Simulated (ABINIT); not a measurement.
# BP (P6_3mc): G0W0 in ABINIT against the bands in the screening, part 2 of 2

Aim: move the bands in the screening of a G0W0 run on BP (P6_3mc) over a wide range.

ABINIT 10.8.3; LDA and many-body steps on it, plane waves. Known limits of the many-body steps: not at the basis limit; coarse k mesh.

So far. Step 2 (Screening, 3×3×2 mesh, 16 bands, screening to 106.1 eV): Local fields lower ε∞ by 9 %. On a Γ-centred mesh this coarse the value itself is usually too large, while a short band sum pulls it down. Step 3 (16 bands): The gap on the mesh goes from 0.92 eV to 1.79 eV, a correction of +0.87 eV.

## (5) 34 bands

This step: G0W0 on LDA, plane waves, norm-conserving pseudopotentials.

Contents of run.abi:

```
acell 3*1.0 Angstrom
rprim 
  3.188315636131 0.000000000018 0.000000000000
  -1.594157818081 2.761162336164 0.000000000000
  0.000000000000 0.000000000000 5.290073530000
ntypat 2
znucl 5 15
natom 4
typat 1 1 2 2
xred 
  0.666666666667 0.333333333333 0.500407340000
  0.333333333333 0.666666666667 0.000407340000
  0.666666666667 0.333333333333 0.874592660000
  0.333333333333 0.666666666667 0.374592660000
pp_dirpath "pseudos"
pseudos "B.upf, P.upf"
ecut 34
ngkpt 3 3 2
nshiftk 1
shiftk 0 0 0
kptopt 1
chksymbreak 0
istwfk *1
occopt 1
irdwfk 1
optdriver 4
nband 34
gwcalctyp 0
ecutsigx 34
symsigma 1
nkptgw 2
kptgw 
  0.0000000000 0.0000000000 0.0000000000
  0.3333333333 0.3333333333 0.0000000000
bdgw 
  7 10
  6 11
ecuteps 3.9
irdscr 1
ppmodel 1
indata_prefix "in"
outdata_prefix "out"
tmpdata_prefix "tmp"
```

Started as:

```bash
$ OMP_NUM_THREADS=1 mpirun -n 4 abinit run.abi > log
```

The program printed:

```text
.Version 10.8.3 of ABINIT. v10.8.2 released Aug 2026.

 Symmetries : space group P6_3 m c (#186); Bravais hP (primitive hexag.)
[... echo of the input left out ...]
== DATASET  1 ==================================================================
-   mpi_nproc: 4, omp_nthreads: 1 (-1 if OMP is not activated)

--- !DatasetInfo
iteration_state: {dtset: 1, }
dimensions: {natom: 4, nkpt: 6, mband: 34, nsppol: 1, nspinor: 1, nspden: 1, mpw: 2994, }
cutoff_energies: {ecut:  34.0, pawecutdg:  -1.0, }
electrons: {nelect:   1.60000000E+01, charge:   0.00000000E+00, occopt:   1.00000000E+00, tsmear:   1.00000000E-02, }

 SIGMA: Calculation of the GW corrections

 Based on a program developped by R.W. Godby, V. Olevano, G. Onida, and L. Reining.
 Incorporated in ABINIT by V. Olevano, G.-M. Rignanese, and M. Torrent.
.Using double precision arithmetic ; gwpc =  8

[... cell and pseudopotentials left out ...]
--------------------------------------------------------------------------------

 ==== K-mesh for the wavefunctions ====
 Number of points in the irreducible wedge :     6
[... list of points left out ...]
 Together with 12 symmetry operations and time-reversal symmetry
 yields    18 points in the full Brillouin Zone.

 ==== Q-mesh for screening function ====
 Number of points in the irreducible wedge :     6
[... list of points left out ...]
 Together with 12 symmetry operations and time-reversal symmetry
 yields    18 points in the full Brillouin Zone.

 vcoul_init : cutoff-mode = AUXILIARY_FUNCTION
 q-points for optical limit:   1
     1)      0.000010    0.000020    0.000030
 setmesh: FFT mesh size selected  =    27x   27x   54
          total number of points  =        39366

 Number of electrons calculated from density =   16.0000; Expected =   16.0000
[...]
number of omega for Sigma on real axis              0
 max omega for Sigma on real axis  [eV]           0.00
 zcut for avoiding poles [eV]                     0.10

 EPSILON^-1 parameters (SCR file):
 dimension of the eps^-1 matrix on file            123
 dimension of the eps^-1 matrix used               123
 number of plane-waves for wavefunctions          2973
 number of bands                                    34
 number of q-points in IBZ                           6
 number of frequencies                               2
 number of real frequencies                          1
 number of imag frequencies                          1

 matrix elements of self-energy operator (all in [eV])

 Perturbative Calculation

--- !SelfEnergy_ee
iteration_state: {dtset: 1, }
kpoint     : [   0.000,    0.000,    0.000, ]
spin       : 1
KS_gap     :    2.730
QP_gap     :    3.567
Delta_QP_KS:    0.838
data: !SigmaeeData |
     Band     E0 <VxcDFT>   SigX SigC(E0)      Z dSigC/dE  Sig(E)    E-E0       E
        7   7.603 -13.385 -15.355   2.332   0.801  -0.249 -13.095   0.290   7.893
        8   7.603 -13.385 -15.355   2.332   0.801  -0.249 -13.095   0.290   7.893
        9  10.332 -11.841  -6.800  -3.640   0.805  -0.242 -10.713   1.127  11.460
[...]
--- !SelfEnergy_ee
iteration_state: {dtset: 1, }
kpoint     : [   0.333,    0.333,    0.000, ]
spin       : 1
KS_gap     :    5.738
QP_gap     :    6.697
Delta_QP_KS:    0.959
data: !SigmaeeData |
     Band     E0 <VxcDFT>   SigX SigC(E0)      Z dSigC/dE  Sig(E)    E-E0       E
[...]
10  14.875 -12.471  -5.829  -4.802   0.784  -0.276 -11.029   1.442  16.317
       11  14.875 -12.471  -5.829  -4.802   0.784  -0.276 -11.029   1.442  16.317

== END DATASET(S) ==============================================================
================================================================================

 -outvars: echo values of variables after computation  --------
           etotal      0.0000000000E+00
            nband          34
             nkpt           6
          spgroup         186
 [... the other variables as echoed above ...]

 Calculation completed.
```

Run time: 2.6 s. Hardware: 4 MPI ranks of Arm Neoverse V2, shared host; peak memory 0.09 GiB; 9.7 s of CPU time.

This step gave:

```
G0W0 gap on the points computed              : 1.604 eV
starting gap on the mesh                     : 0.9250 eV
k of the valence top                         : 0, 0, 0
k of the conduction bottom                   : 0.3333, 0.3333, 0
Z at the valence top                         : 0.801
Z at the conduction bottom                   : 0.821
least direct G0W0 gap on the computed points : 3.567 eV
```

Against the run before, the gap moves by −0.188 eV.

## (6) Screening, 3×3×2 mesh, 69 bands, screening to 106.1 eV

This step: RPA screening on LDA, plane waves, norm-conserving pseudopotentials.

Changes to run.abi since step 5:

```diff
@@ -25,17 +25,8 @@
 irdwfk 1
-optdriver 4
-nband 34
-gwcalctyp 0
-ecutsigx 34
-symsigma 1
-nkptgw 2
-kptgw 
-  0.0000000000 0.0000000000 0.0000000000
-  0.3333333333 0.3333333333 0.0000000000
-bdgw 
-  7 10
-  6 11
+optdriver 3
+nband 69
 ecuteps 3.9
-irdscr 1
-ppmodel 1
+inclvkb 2
+awtr 1
+symchi 1
 indata_prefix "in"
```

The program printed:

```text
.Version 10.8.3 of ABINIT. v10.8.2 released Aug 2026.

 Symmetries : space group P6_3 m c (#186); Bravais hP (primitive hexag.)
[... echo of the input left out ...]
== DATASET  1 ==================================================================
-   mpi_nproc: 4, omp_nthreads: 1 (-1 if OMP is not activated)

--- !DatasetInfo
iteration_state: {dtset: 1, }
dimensions: {natom: 4, nkpt: 6, mband: 69, nsppol: 1, nspinor: 1, nspden: 1, mpw: 2994, }
cutoff_energies: {ecut:  34.0, pawecutdg:  -1.0, }
[...]
--------------------------------------------------------------------------------
[... chi0 elements left out ...]
 For q-point:  0.000010 0.000020 0.000030
  dielectric constant =  12.9441
  dielectric constant without local fields =  14.2872

  Average fulfillment of the sum rule on Im[epsilon] for q-point    1 :     75.58  [%]
[... wings left out ...]
  q-point number  2        q = ( 0.333333, 0.000000, 0.000000) [r.l.u.]
--------------------------------------------------------------------------------
[... chi0 elements left out ...]
  Average fulfillment of the sum rule on Im[epsilon] for q-point    2 :     80.61  [%]

 [... 4 further q-points ...]
```

Run time: 4.5 s. Hardware: 4 MPI ranks; peak memory 0.44 GiB; 17 s of CPU time.

Numbers from this step:

| Quantity | Value |
| --- | --- |
| ε∞ with local fields, on this mesh, along the program's q direction | 12.94 |
| the same without local fields | 14.29 |
| plasma frequency | 21.77 eV |
| plane waves in the screening matrix | 123 |

## (7) 69 bands

This step: G0W0 on LDA, plane waves, norm-conserving pseudopotentials.

Changes to run.abi since step 6:

```diff
@@ -25,8 +25,17 @@
 irdwfk 1
-optdriver 3
-nband 69
+optdriver 4
+nband 34
+gwcalctyp 0
+ecutsigx 34
+symsigma 1
+nkptgw 2
+kptgw 
+  0.0000000000 0.0000000000 0.0000000000
+  0.3333333333 0.3333333333 0.0000000000
+bdgw 
+  7 10
+  6 11
 ecuteps 3.9
-inclvkb 2
-awtr 1
-symchi 1
+irdscr 1
+ppmodel 1
 indata_prefix "in"
```

The program printed:

```text
.Version 10.8.3 of ABINIT. v10.8.2 released Aug 2026.

 Symmetries : space group P6_3 m c (#186); Bravais hP (primitive hexag.)
[... echo of the input left out ...]
== DATASET  1 ==================================================================
-   mpi_nproc: 4, omp_nthreads: 1 (-1 if OMP is not activated)

--- !DatasetInfo
iteration_state: {dtset: 1, }
dimensions: {natom: 4, nkpt: 6, mband: 34, nsppol: 1, nspinor: 1, nspden: 1, mpw: 2994, }
cutoff_energies: {ecut:  34.0, pawecutdg:  -1.0, }
[...]
Band     E0 <VxcDFT>   SigX SigC(E0)      Z dSigC/dE  Sig(E)    E-E0       E
[...]
10  14.875 -12.471  -5.829  -4.869   0.782  -0.279 -11.085   1.386  16.261
       11  14.875 -12.471  -5.829  -4.869   0.782  -0.279 -11.085   1.386  16.261

== END DATASET(S) ==============================================================
================================================================================

 -outvars: echo values of variables after computation  --------
           etotal      0.0000000000E+00
            nband          34
             nkpt           6
          spgroup         186
 [... the other variables as echoed above ...]

 Calculation completed.
```

The job ended after 2.6 s (4 MPI ranks; peak memory 0.09 GiB).

This step gave:

* G0W0 gap on the points computed: 1.570 eV
* starting gap on the mesh: 0.9250 eV
* k of the valence top: 0, 0, 0
* k of the conduction bottom: 0.3333, 0.3333, 0
* least direct G0W0 gap on the computed points: 3.546 eV

Against the run before, the gap moves by −0.034 eV.

## (8) The runs together

Times are wall times on 4 MPI ranks of Arm Neoverse V2, shared host. The host was busy with other work, so they are no guide to cost. A run's time includes the screening step that it read.

```
     run   mesh  bands  screening cutoff (eV)  DFT gap (eV)  gap on the mesh (eV)  direct (eV)  ε∞ used   time
16 bands  3×3×2     34                  106.1         0.925                 1.792        3.741    12.77    5 s
34 bands  3×3×2     34                  106.1         0.925                 1.604        3.567    12.89  5.8 s
69 bands  3×3×2     34                  106.1         0.925                 1.570        3.546    12.94    7 s
```

## (9) Outcome

```
16 bands     : 1.792 eV
34 bands     : 1.604 eV
69 bands     : 1.570 eV
known limits : not at the basis limit; coarse k mesh
```

The setting moved: bands in the screening. From 16 bands to 69 bands the gap moves by −0.22 eV. The last step still moves it by −0.034 eV. Bands and screening cutoff are coupled, so a series along one setting does not show full convergence. Bands and cutoff are finite, so the gap is not at the basis limit. The miss can reach some tenths of an eV and take either sign; the mesh is an error of its own. In the G0W0 runs levels were corrected at 2 k points alone, so a gap called «on the mesh» is the least over those, and an edge elsewhere would be missed. The 3×3×2 mesh is coarse for this cell, which bears on the long-range parts of exchange and screening.

[Paths, hosts, dates, memory and timing lines, banners, echoed tables and standing remarks are left out of the program output.]

[Logs are printed without paths, hosts, clocks, repeated set-up lines and the standing remarks that a program may print on its own settings, such as how far it seeks lower states.]

[Runs of the session that timed out or met a known fault of the program may be left out.]

[Hosts, paths, dates, database ids (printed as entryN), source tags and the programs' standing remarks are cut or masked in the printed files.]

[G0W0 gaps are taken among the corrected bands and points alone; a level outside them can change the order at an edge.]

[Where the unnamed code stands beside ABINIT at settings called matched, ABINIT's density can come from a denser mesh and the files from another edition; pairs whose starting gaps differed by over 0.03 eV were left out, so agreement reads better than it is.]
